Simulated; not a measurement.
**V_N in AlN (P6_3mc), charge 0**

How does the lattice of AlN (P6_3mc) respond to V_N at charge 0, and which states lie at the filling edge? The model is a cell of 96 host atoms with 1 N taken out.

Program: an electronic-structure code. Level of theory: plane-wave PAW DFT, r2SCAN; relaxation and single points of a defect supercell. Results are calculated unless marked as measured.

**1. The structure**

The cell holds 95 atoms: 48 Al and 47 N. Its edges and angles: a = 10.761 Å, b = 10.761 Å, c = 9.956 Å, α = 90.0°, β = 90.0°, γ = 120.0°. It derives from AlN (space group P6_3mc). Nearest the centre at fractional (0.667, 0.500, 0.440): Al52 at 1.89 Å, Al77 at 1.89 Å, Al78 at 1.89 Å, Al74 at 1.90 Å, N70 at 3.07 Å, N94 at 3.07 Å, N95 at 3.07 Å, N58 at 3.07 Å.

The host's dielectric constants go in as inputs: (4.49, 4.49, 4.72) for the electrons alone, (8.15, 8.15, 9.65) with the ions, computed on the host (DFPT, PBEsol, on the r2SCAN cell), and a cell off the functional's own equilibrium shifts the ionic part.

The cell's shortest repeat is 10.0 Å.

The run is spin-polarised, with the moment locked to 1 μB.

**2. Geometry, r2SCAN**

Each atom starts 0.05 Å or so off its site in a random direction: a symmetric start keeps its symmetry, and would miss off-centre moves and Jahn–Teller distortions. Forces are taken at one point at (¼, ¼, ¼). The electron count is odd, so at least one spin is unpaired; this run locks the moment at 1 μB.

File q0_M1.relax/input.yaml:

```yaml
crystal:
  lattice:
    - [4.65978274, 2.69032688, 0.0]
    - [-4.65978279, 2.69032679, 0.0]
    - [0.0, 0.0, 4.97823886]
  atoms:
    - { symbol: Al, position: [0.0, 0.33333333, 0.49920333] }
    - { symbol: Al, position: [0.33333333, 0.0, 0.49920333] }
    - { symbol: Al, position: [0.66666667, 0.66666667, 0.49920333] }
    - { symbol: Al, position: [0.0, 0.66666667, 0.99920333] }
    - { symbol: Al, position: [0.33333333, 0.33333333, 0.99920333] }
    - { symbol: Al, position: [0.66666667, 0.0, 0.99920333] }
    - { symbol: "N", position: [0.0, 0.33333333, 0.88079667] }
    - { symbol: "N", position: [0.33333333, 0.0, 0.88079667] }
    - { symbol: "N", position: [0.66666667, 0.66666667, 0.88079667] }
    - { symbol: "N", position: [0.0, 0.66666667, 0.38079667] }
    - { symbol: "N", position: [0.33333333, 0.33333333, 0.38079667] }
    - { symbol: "N", position: [0.66666667, 0.0, 0.38079667] }
  supercell: [2, 2, 2]
  defects: [{ vacancy: 79 }]
basis:
  ecutwfc: 500
  xc_grid: 2
hamiltonian:
  xc: r2scan
  pseudopotentials: { kind: paw, paw: { folder: soft_1 } }
kpoints:
  mp_grid: { grid: [1, 1, 1], shift: [0.25, 0.25, 0.25] }
magnetization:
  spin_polarized: true
  initial_magnetization: 1
  spin_locking: { lock_magnetization: hard }
scf:
  occupations: { method: fixed }
  max_iter: 60
output:
  forces: true
  charged_corrections: { epsilon: [4.49, 4.49, 4.72], static_epsilon: [8.15, 8.15, 9.65] }
relax:
  f_tol: 0.02
  max_steps: 80
  random_displacement: { amplitude: 0.05, seed: 1187 }
checkpoint:
  write: "../q0_M1.relax.run"
  compress: false
  write_wavefunctions: true
  write_every: 100000
```

The run is started by

```bash
> dft run input.yaml --threads 8 --pin off --max-ram 15073MiB --backend cpu --events-out ev --progress --plain --runs-dir out
```

Numbers of over 12 decimals in the logs are rounded to 6 here.

Log:

```text
[... repeated set-up lines and file paths are left out, and long positions are rounded to six places ...]
Warning: This run holds its total moment fixed (magnetization.spin_locking.lock_magnetization: hard) and mixes its density by anderson or broyden (scf.mixing.algorithm, typed or taken by auto). [...]
Engine: dft, aarch64-unknown-linux-gnu
Pseudopotentials: kind: paw
Pseudopotential: Al, paw, valence charge 3, recommended cutoff 500 eV (meta_gga), soft_1/Al.paw
Pseudopotential: N, paw, valence charge 5, recommended cutoff 500 eV (meta_gga), soft_1/N.paw
Functional definition: r2SCAN
  parameter k0 = 0.174
  parameter k1 = 0.065
  parameter a1 = 4.9479
  exchange = r2scan_x(k0 = k0, k1 = k1, a1 = a1)
  correlation = r2scan_c
Crystal: 95 atoms, lattice volume = 998.542 Å³
Basis set: ecut = 500 eV, 25363 PW (Γ), exchange–correlation on 160×160×150 points (8 copies of the dense FFT grid, shifted against one another)
Bands: 285, of which v1, the nominal top of the filled ones, is band 190 counted from 1 (189 counted from 0)
Symmetry: 1 space group operations
k-points: 1
Non-local potential: Al, projectors of the file, l = 0: 2, l = 1: 2, l = 2: 1
Non-local potential: N, projectors of the file, l = 0: 2, l = 1: 2, l = 2: 1
PAW form: soft (Blöchl's): semilocal exchange-correlation on the pseudo side does not see the compensation charge
PAW frozen core: Al, regenerated for the run's functional (the file was generated under x = pbe(κ = 0.804, μ = 0.219515), c = pbe(β = 0.066725))
PAW frozen core: N, regenerated for the run's functional (the file was generated under x = pbe(κ = 0.804, μ = 0.219515), c = pbe(β = 0.066725))
PAW one-centre angular grid: Al, 302 points (default); XC on 160 Gauss nodes
PAW one-centre angular grid: N, 302 points (default); XC on 160 Gauss nodes
Initial density: superposition of atomic densities (chi_scale 0.1, normalization cell, long waves kept (reshape's long-wave potential 0.20 eV rms))
Starting moments: Σ|m| = 1 μB on 95 of 95 sites
Initial wavefunctions: pseudopotential atomic-orbital guess
Functional: x = r2scan, c = r2scan; τ floored in thin density (d = 2e-4 eV/Å³)
SCF iter   1: F=—  HF=-44221.475204 eV  |F-HF|=—  |Δ(HF+E_count)|=         —  Δρ=6.71e-2 (↑6.67e-2 ↓6.71e-2)  dr2=2.21e2  dr2_τ=6.43e0  dr2_m=4.81e-2  M=1.000 μB ∫|m|=1.005 μB  β_m=1.20  ethr=3.10e-3  ⟨swp⟩=4.0  Hψ=1791  notcnv=0  defer=186
preconditioner: auto → Resta (q_TF=auto, 2.322 Å⁻¹)  ε∞=3.3  [insulator: Δε(μ)=0.128 eV  Ē_g=15.155 eV  n_scr=198 (ndim 8)  ℏωp=22.9 eV  f_vac=0.000  ε∞_Penn≈3.3]
spin=Collinear: Resta preconditioning applied to the charge; magnetization (m = ρ↑ − ρ↓) channel mixes plain (no charge-response kernel on spin).
SCF iter   2: F=—  HF=-44177.770690 eV  |F-HF|=—  |Δ(HF+E_count)|=    4.37e1  Δρ=3.45e-2 (↑3.45e-2 ↓3.44e-2)  dr2=5.88e1  dr2_τ=5.02e-1  dr2_m=2.89e-3  M=1.000 μB ∫|m|=1.144 μB  β_m=1.20  ethr=3.10e-3  ⟨swp⟩=3.0  Hψ=978  notcnv=0  defer=187  κ⁻¹=1.0e0(r=1)
SCF iter   3: F=—  HF=-44172.214899 eV  |F-HF|=—  |Δ(HF+E_count)|=    5.56e0  Δρ=1.75e-2 (↑1.75e-2 ↓1.75e-2)  dr2=7.71e0  dr2_τ=7.89e-2  dr2_m=4.23e-4  M=1.000 μB ∫|m|=1.246 μB  β_m=1.20  ethr=3.10e-3  ⟨swp⟩=2.5  Hψ=874  notcnv=0  defer=187  κ⁻¹=6.0e-2(r=2)
SCF iter   4: F=—  HF=-44173.039965 eV  |F-HF|=—  |Δ(HF+E_count)|=   8.25e-1  Δρ=1.16e-2 (↑1.16e-2 ↓1.16e-2)  dr2=2.75e0  dr2_τ=3.92e-2  dr2_m=1.66e-4  M=1.000 μB ∫|m|=1.235 μB  β_m=1.20  ethr=2.03e-3  ⟨swp⟩=2.0  Hψ=594  notcnv=0  defer=186  κ⁻¹=6.1e-3(r=3)
SCF iter   5: F=—  HF=-44173.279506 eV  |F-HF|=—  |Δ(HF+E_count)|=   2.40e-1  Δρ=1.27e-3 (↑1.27e-3 ↓1.23e-3)  dr2=3.72e-2  dr2_τ=1.03e-3  dr2_m=1.24e-4  M=1.000 μB ∫|m|=1.196 μB  β_m=1.20  ethr=7.25e-4  ⟨swp⟩=2.0  Hψ=398  notcnv=0  defer=186  κ⁻¹=3.7e-5(r=4)
SCF iter   6: F=—  HF=-44173.284210 eV  |F-HF|=—  |Δ(HF+E_count)|=   4.70e-3  Δρ=7.11e-4 (↑6.98e-4 ↓7.11e-4)  dr2=1.26e-2  dr2_τ=2.26e-4  dr2_m=1.13e-4  M=1.000 μB ∫|m|=1.191 μB  β_m=1.20  ethr=9.81e-6  ⟨swp⟩=2.0  Hψ=777  notcnv=0  defer=187  κ⁻¹=2.0e-5(r=5)
SCF iter   7: F=—  HF=-44173.285485 eV  |F-HF|=—  |Δ(HF+E_count)|=   1.27e-3  Δρ=2.16e-4 (↑2.16e-4 ↓2.07e-4)  dr2=1.30e-3  dr2_τ=1.70e-5  dr2_m=2.32e-5  M=1.000 μB ∫|m|=1.186 μB  β_m=1.20  ethr=3.32e-6  ⟨swp⟩=2.0  Hψ=758  notcnv=0  defer=187  κ⁻¹=7.2e-6(r=6)
SCF iter   8: F=—  HF=-44173.285855 eV  |F-HF|=—  |Δ(HF+E_count)|=   3.70e-4  Δρ=1.40e-4 (↑1.40e-4 ↓1.11e-4)  dr2=6.81e-4  dr2_τ=3.41e-6  dr2_m=1.25e-5  M=1.000 μB ∫|m|=1.184 μB  β_m=1.20  ethr=3.42e-7  ⟨swp⟩=2.0  Hψ=769  notcnv=0  defer=187  κ⁻¹=1.5e-6(r=7)
SCF iter   9: F=—  HF=-44173.285965 eV  |F-HF|=—  |Δ(HF+E_count)|=   1.11e-4  Δρ=1.14e-4 (↑1.14e-4 ↓8.58e-5)  dr2=4.95e-4  dr2_τ=2.93e-6  dr2_m=5.21e-6  M=1.000 μB ∫|m|=1.182 μB  β_m=1.20  ethr=1.80e-7  ⟨swp⟩=3.0  Hψ=682  notcnv=0  defer=187  κ⁻¹=2.0e-7(r=8)
SCF iter  10: F=—  HF=-44173.285962 eV  |F-HF|=—  |Δ(HF+E_count)|=   2.71e-6  Δρ=7.93e-5 (↑7.93e-5 ↓6.40e-5)  dr2=2.78e-4  dr2_τ=7.32e-7  dr2_m=1.96e-6  M=1.000 μB ∫|m|=1.181 μB  β_m=1.20  ethr=1.31e-7  ⟨swp⟩=3.0  Hψ=681  notcnv=0  defer=187  κ⁻¹=2.7e-7(r=8)
SCF iter  11: F=—  HF=-44173.285927 eV  |F-HF|=—  |Δ(HF+E_count)|=   3.60e-5  Δρ=4.24e-5 (↑3.72e-5 ↓4.24e-5)  dr2=5.22e-5  dr2_τ=7.80e-7  dr2_m=1.45e-6  M=1.000 μB ∫|m|=1.180 μB  β_m=1.20  ethr=7.34e-8  ⟨swp⟩=3.0  Hψ=770  notcnv=0  defer=187  κ⁻¹=2.3e-6(r=8)
SCF iter  12: F=—  HF=-44173.285951 eV  |F-HF|=—  |Δ(HF+E_count)|=   2.44e-5  Δρ=2.24e-5 (↑2.24e-5 ↓1.18e-5)  dr2=1.20e-5  dr2_τ=5.54e-8  dr2_m=1.43e-6  M=1.000 μB ∫|m|=1.181 μB  β_m=1.20  ethr=1.38e-8  ⟨swp⟩=3.0  Hψ=771  notcnv=0  defer=187  κ⁻¹=1.1e-6(r=8)
SCF iter  13: F=—  HF=-44173.285973 eV  |F-HF|=—  |Δ(HF+E_count)|=   2.18e-5  Δρ=1.28e-5 (↑1.28e-5 ↓7.64e-6)  dr2=4.20e-6  dr2_τ=2.52e-8  dr2_m=3.94e-7  M=1.000 μB ∫|m|=1.181 μB  β_m=1.20  ethr=2.64e-9  ⟨swp⟩=4.5  Hψ=1623  notcnv=0  κ⁻¹=4.7e-5(r=8)
SCF iter  14: F=—  HF=-44173.285979 eV  |F-HF|=—  |Δ(HF+E_count)|=   6.56e-6  Δρ=6.81e-6 (↑6.81e-6 ↓5.74e-6)  dr2=9.58e-7  dr2_τ=1.70e-8  dr2_m=4.64e-8  M=1.000 μB ∫|m|=1.181 μB  β_m=1.20  ethr=1.11e-9  ⟨swp⟩=4.0  Hψ=1624  notcnv=0  κ⁻¹=2.6e-5(r=8)
SCF iter  15: F=-44173.285979 eV  HF=-44173.285980 eV  |F-HF|=1.90e-7  |Δ(HF+E_count)|=   4.06e-7  Δρ=4.19e-6 (↑4.19e-6 ↓3.99e-6)  dr2=3.52e-7  dr2_τ=7.52e-9  dr2_m=9.81e-9  M=1.000 μB ∫|m|=1.182 μB  ethr=2.53e-10  ⟨swp⟩=4.0  Hψ=1244  notcnv=0
SCF 1 converged in 15 iterations: F = -44173.285979 eV  dr2 = 3.52e-7
  greatest PAW one-centre occupation: 0.807 electrons in one spin orbital (limit 2), on the N atom at site 57 (counted from 0), in its partial waves of l = 0
[...]
relax step   4: F+E_penalty+E_count = -44176.03594248 eV  Δ(F+E_penalty+E_count) = +8.049e-2 eV  max|allowed force component| = 4.882e-1 eV/Å  Δτ_max = 0.1029 Å  (8 SCF iters, dr2 threshold 4.13e-5 eV, rejected (line search))
relax step   5: F+E_penalty+E_count = -44176.14325500 eV  Δ(F+E_penalty+E_count) = -2.682e-2 eV  max|allowed force component| = 1.119e-1 eV/Å  Δτ_max = 0.0461 Å  (12 SCF iters, accepted)
relax step   6: F+E_penalty+E_count = -44176.14606138 eV  Δ(F+E_penalty+E_count) = -2.806e-3 eV  max|allowed force component| = 2.216e-2 eV/Å  Δτ_max = 0.0113 Å  (7 SCF iters, dr2 threshold 7.83e-7 eV, accepted)
SCF iter   1: F=—  HF=-44176.146432 eV  |F-HF|=—  |Δ(HF+E_count)|=         —  Δρ=7.26e-5 (↑7.26e-5 ↓5.94e-5)  dr2=1.68e-4  dr2_τ=1.47e-4  dr2_m=4.46e-6  M=1.000 μB ∫|m|=1.209 μB  β_m=1.20  ethr=4.75e-7  ⟨swp⟩=4.0  Hψ=1089  notcnv=0  defer=187
SCF iter   2: F=—  HF=-44176.146437 eV  |F-HF|=—  |Δ(HF+E_count)|=   4.98e-6  Δρ=5.29e-5 (↑5.29e-5 ↓4.68e-5)  dr2=1.02e-4  dr2_τ=3.20e-7  dr2_m=5.87e-7  M=1.000 μB ∫|m|=1.209 μB  β_m=1.20  ethr=4.43e-8  ⟨swp⟩=2.0  Hψ=873  notcnv=0  defer=182  κ⁻¹=1.0e0(r=1)
SCF iter   3: F=—  HF=-44176.146409 eV  |F-HF|=—  |Δ(HF+E_count)|=   2.76e-5  Δρ=2.82e-5 (↑2.80e-5 ↓2.82e-5)  dr2=3.22e-5  dr2_τ=1.30e-7  dr2_m=4.39e-8  M=1.000 μB ∫|m|=1.209 μB  β_m=1.20  ethr=2.70e-8  ⟨swp⟩=2.0  Hψ=673  notcnv=0  defer=182  κ⁻¹=1.5e-1(r=2)
SCF iter   4: F=—  HF=-44176.146418 eV  |F-HF|=—  |Δ(HF+E_count)|=   9.45e-6  Δρ=1.41e-5 (↑9.77e-6 ↓1.41e-5)  dr2=4.88e-6  dr2_τ=2.33e-8  dr2_m=1.48e-7  M=1.000 μB ∫|m|=1.209 μB  β_m=1.20  ethr=8.51e-9  ⟨swp⟩=2.0  Hψ=673  notcnv=0  defer=182  κ⁻¹=1.0e-2(r=3)
SCF iter   5: F=—  HF=-44176.146423 eV  |F-HF|=—  |Δ(HF+E_count)|=   4.17e-6  Δρ=3.77e-6 (↑3.33e-6 ↓3.77e-6)  dr2=4.30e-7  dr2_τ=3.41e-9  dr2_m=8.85e-9  M=1.000 μB ∫|m|=1.209 μB  β_m=1.20  ethr=1.29e-9  ⟨swp⟩=3.0  Hψ=765  notcnv=0  defer=182  κ⁻¹=1.0e-3(r=4)
SCF iter   6: F=—  HF=-44176.146423 eV  |F-HF|=—  |Δ(HF+E_count)|=   2.01e-7  Δρ=1.87e-6 (↑1.85e-6 ↓1.87e-6)  dr2=1.05e-7  dr2_τ=7.96e-10  dr2_m=2.24e-9  M=1.000 μB ∫|m|=1.209 μB  β_m=1.20  ethr=2.64e-11  ⟨swp⟩=4.0  Hψ=1621  notcnv=0  κ⁻¹=4.7e-4(r=5)
SCF iter   7: F=-44176.146423 eV  HF=-44176.146423 eV  |F-HF|=1.59e-8  |Δ(HF+E_count)|=   5.48e-8  Δρ=9.13e-7 (↑9.13e-7 ↓8.92e-7)  dr2=2.16e-8  dr2_τ=1.99e-10  dr2_m=3.26e-10  M=1.000 μB ∫|m|=1.209 μB  ethr=2.64e-11  ⟨swp⟩=4.0  Hψ=1244  notcnv=0
SCF 7 converged in 7 iterations: F = -44176.146423 eV  dr2 = 2.16e-8
relax step   7: F+E_penalty+E_count = -44176.14642287 eV  Δ(F+E_penalty+E_count) = -3.615e-4 eV  max|allowed force component| = 1.531e-2 eV/Å  Δτ_max = 0.0029 Å  (7 SCF iters, accepted)
NSCF: frozen V_eff on 1 k-points
the band table was solved once a step of the walk had ended and its energy, with any forces and stress, was formed, with the checks that follow a solve (2957 applications of the Hamiltonian). They found nothing against the state; [...]
iter 1 solved again at ethr=5.70e-12 eV; its pass at ethr=3.10e-3 eV (dr2=2.16e-8 eV) is discarded
SCF iter   1: F=—  HF=-44176.146423 eV  |F-HF|=—  |Δ(HF+E_count)|=         —  Δρ=9.13e-7 (↑9.13e-7 ↓8.92e-7)  dr2=2.16e-8  dr2_τ=1.99e-10  dr2_m=3.25e-10  M=1.000 μB ∫|m|=1.209 μB  β_m=1.20  ethr=5.70e-12  ⟨swp⟩=1.0  Hψ=1584  notcnv=0
SCF iter   2: F=-44176.146423 eV  HF=-44176.146423 eV  |F-HF|=9.72e-9  |Δ(HF+E_count)|=   1.04e-8  Δρ=6.60e-7 (↑6.60e-7 ↓6.50e-7)  dr2=1.18e-8  dr2_τ=9.39e-11  dr2_m=3.19e-11  M=1.000 μB ∫|m|=1.209 μB  ethr=5.70e-12  ⟨swp⟩=3.0  Hψ=960  notcnv=0
SCF 8 converged in 2 iterations: F = -44176.146423 eV  dr2 = 1.18e-8
NSCF: frozen V_eff on 1 k-points
the band table was solved once a step of the walk had ended and its energy, with any forces and stress, was formed, with the checks that follow a solve (1950 applications of the Hamiltonian). They found nothing against the state; [...]
SCF converged after 2 iterations
Stability not checked: this state was not tested for a lower state beside it, because the mixer in use, unlike msr1, does not test its closes by its own steps (another_mixer; see scf.mixing.algorithm and scf.lower_state_search)
Magnetization: 1.0000 μB (190.0000 up, 189.0000 down)
Absolute magnetization: 1.2180 μB (∫|ρ↑−ρ↓|, with the PAW one-centre terms)
Spin contamination: 0.0176 ħ² per cell (⟨S²⟩ above its minimum at these occupations)
Per-site moments (μB) at R_I (Å): [(-7.848719109986896e-6, 0.778807), (2.8738314070735522e-5, 0.777518), (-0.000431248, 0.776744), [... 92 left out ...]
Free energy (F): -44176.146423 eV
Harris-Foulkes:  -44176.146423 eV  (|F-HF|=9.72e-9)
Internal energy: -44176.146423 eV  (E = F + TS)
E sigma→0 (E₀):  -44176.146423 eV
Fermi energy:    10.086126 (↑ 10.086126, ↓ 7.309111) eV
--- Per-component energies (eV) ---
  E_band       = 531.395711
  E_kinetic    = 7439.187233
  E_local      = -10143.400069  (includes V_loc(G=0)·N_el)
  E_nonlocal   = 2057.242741
  E_hartree    = 3806.253511
  E_xc         = -4560.836710
  E_vxc        = -5572.015900  (∫ρ·V_xc dr)
  E_paw        = -28908.271178  (= ΣΔE_a)
  E_vpaw       = -1158.976209  (= ΣTr[D̂ρ^β])
  E_aug_tail   = 0.000600  (compensation charges beyond the density's cutoff)
  E_vtau       = 296.850336  (kinetic-family band-sum trace: ∫τ·v_τ [+ j·A + Jᵃ·Aᵃ] dr)
  E_ewald      = -13862.047816
  E_core_change = -4.274734  (= ΣΔE_core)
  E_smearing   = -0.000000  (= −TS)
  E_closure    = 0.000000  (closes the sum)
  Σ components = -44176.146423   (vs F -44176.146423, Δ=0.00e0)
--- Forces (eV/Å), atoms counted from 1 ---
  atom   1  Al    -0.00072497    -0.00121756     0.00148206
  atom   2  Al    -0.00006496     0.00165342     0.00178342
  [... 49 atoms left out ...]
  atom  52  Al     0.00315230    -0.01063340     0.00138957
  [... 5 atoms left out ...]
  atom  58  N     -0.00251009     0.00488359     0.00557710
  [... 11 atoms left out ...]
  atom  70  N     -0.00332778     0.00552343    -0.00743649
  [... 3 atoms left out ...]
  atom  74  Al     0.00667928     0.00098421     0.00349047
  [... 2 atoms left out ...]
  atom  77  Al     0.00283907     0.00597498    -0.00551003
  atom  78  Al    -0.01534253    -0.00064543    -0.00518878
  [... 3 atoms left out ...]
  atom  82  N      0.00207789    -0.00534986     0.00376742
  atom  83  N     -0.00124688    -0.00126616    -0.00214431
  [... 10 atoms left out ...]
  atom  94  N      0.00484292    -0.00590614    -0.00351547
  atom  95  N     -0.00254963    -0.00199218    -0.00372615
  max |Σ_I F_I| component: 1.17e-2 eV/Å
--- Band table (eV) ---
  k-point 0 ↑: bands = ["-8.8572", "-8.6202", "-8.5938", "-8.4099", [... 277 left out ...] "17.8464", "17.9550", "17.9997", "18.0831"]
  k-point 0 ↓: bands = ["-8.8494", "-8.6165", "-8.5824", "-8.4008", [... 277 left out ...] "17.8974", "17.9831", "18.0404", "18.1161"]
--- Relaxed structure (7 steps of the walk, 6 accepted, 0 SCFs on fresh bases) ---
  F+E_penalty+E_count = -44176.14642287 eV   max|allowed force component| = 1.531e-2 eV/Å
  atoms:
    - { symbol: Al, position: [-0.000922, 0.166843, 0.250109] }
    - { symbol: Al, position: [0.166508, -3.33437343877363e-5, 0.249713] }
    [... 49 atoms left out ...]
    - { symbol: Al, position: [0.500430, 0.333993, 0.490460] }
    [... 5 atoms left out ...]
    - { symbol: N, position: [0.494050, 0.327483, 0.184421] }
    [... 11 atoms left out ...]
    - { symbol: N, position: [0.503065, 0.336498, 0.684161] }
    [... 3 atoms left out ...]
    - { symbol: Al, position: [0.658103, 0.491688, 0.249569] }
    [... 2 atoms left out ...]
    - { symbol: Al, position: [0.677179, 0.667783, 0.504192] }
    - { symbol: Al, position: [0.834725, 0.510679, 0.504328] }
    [... 3 atoms left out ...]
    - { symbol: N, position: [0.666715, 0.664052, 0.192785] }
    - { symbol: N, position: [0.830484, 0.500148, 0.192917] }
    [... 10 atoms left out ...]
    - { symbol: N, position: [0.667398, 0.669345, 0.694572] }
    - { symbol: N, position: [0.835973, 0.500830, 0.694674] }
```

Wall time 3 min (8 threads of Arm Neoverse V2, shared host); peak memory 4.2 GiB; 23 min of CPU time.

Relaxation path:

| step | energy less that of the first step (eV) | largest force component (eV/Å) |
| --- | --- | --- |
| 1 | 0.0000 | 2.0898 |
| 2 | -2.0941 | 1.0921 |
| 3 | -2.8305 | 0.4711 |
| 4 | -2.7500 | 0.4882 |
| 5 | -2.8573 | 0.1119 |
| 6 | -2.8601 | 0.0222 |
| 7 | -2.8604 | 0.0153 |

Relaxation step 4 was tried and not accepted.

The atoms that moved most (Å, from the sites as typed, ahead of the random displacement, the mean shift of all atoms taken out):

| atom | dx | dy | dz | length |
| --- | --- | --- | --- | --- |
| Al77 | 0.089 | 0.058 | 0.043 | 0.114 |
| Al78 | -0.086 | 0.060 | 0.044 | 0.114 |
| Al74 | -0.001 | -0.095 | -0.003 | 0.096 |
| Al52 | -0.001 | 0.001 | -0.094 | 0.094 |
| N58 | 0.000 | -0.068 | -0.062 | 0.092 |
| N57 | -0.067 | 0.020 | 0.019 | 0.072 |
| N79 | 0.067 | 0.020 | 0.019 | 0.072 |
| N70 | 0.000 | 0.029 | -0.065 | 0.071 |

The largest force component ends at 0.0153 eV/Å, within the tolerance of 0.02 eV/Å. The energy fell by 2.86 eV, counted from the randomly displaced start.

The atoms nearest to the centre after the run:

| atom | distance (Å) |
| --- | --- |
| Al52 | 1.856 |
| Al77 | 1.863 |
| Al78 | 1.866 |
| Al74 | 1.902 |
| N70 | 2.998 |
| N83 | 3.029 |
| N82 | 3.032 |
| N57 | 3.039 |
| N79 | 3.041 |
| Al85 | 3.064 |

[end of part 1 of 2]

[Logs are printed without paths, hosts, clocks, repeated set-up lines and the standing remarks that a program may print on its own settings, such as how far it seeks lower states.]

[Hosts, paths, dates, database ids (printed as entryN), source tags and the programs' standing remarks are cut or masked in the printed files.]

[A defect's name tells the site on which it was built; relaxed atoms can leave that site.]

[For some hosts the program warned that the k-mesh of the response run may be too coarse for force constants and the static dielectric constant; such warnings are not shown here.]
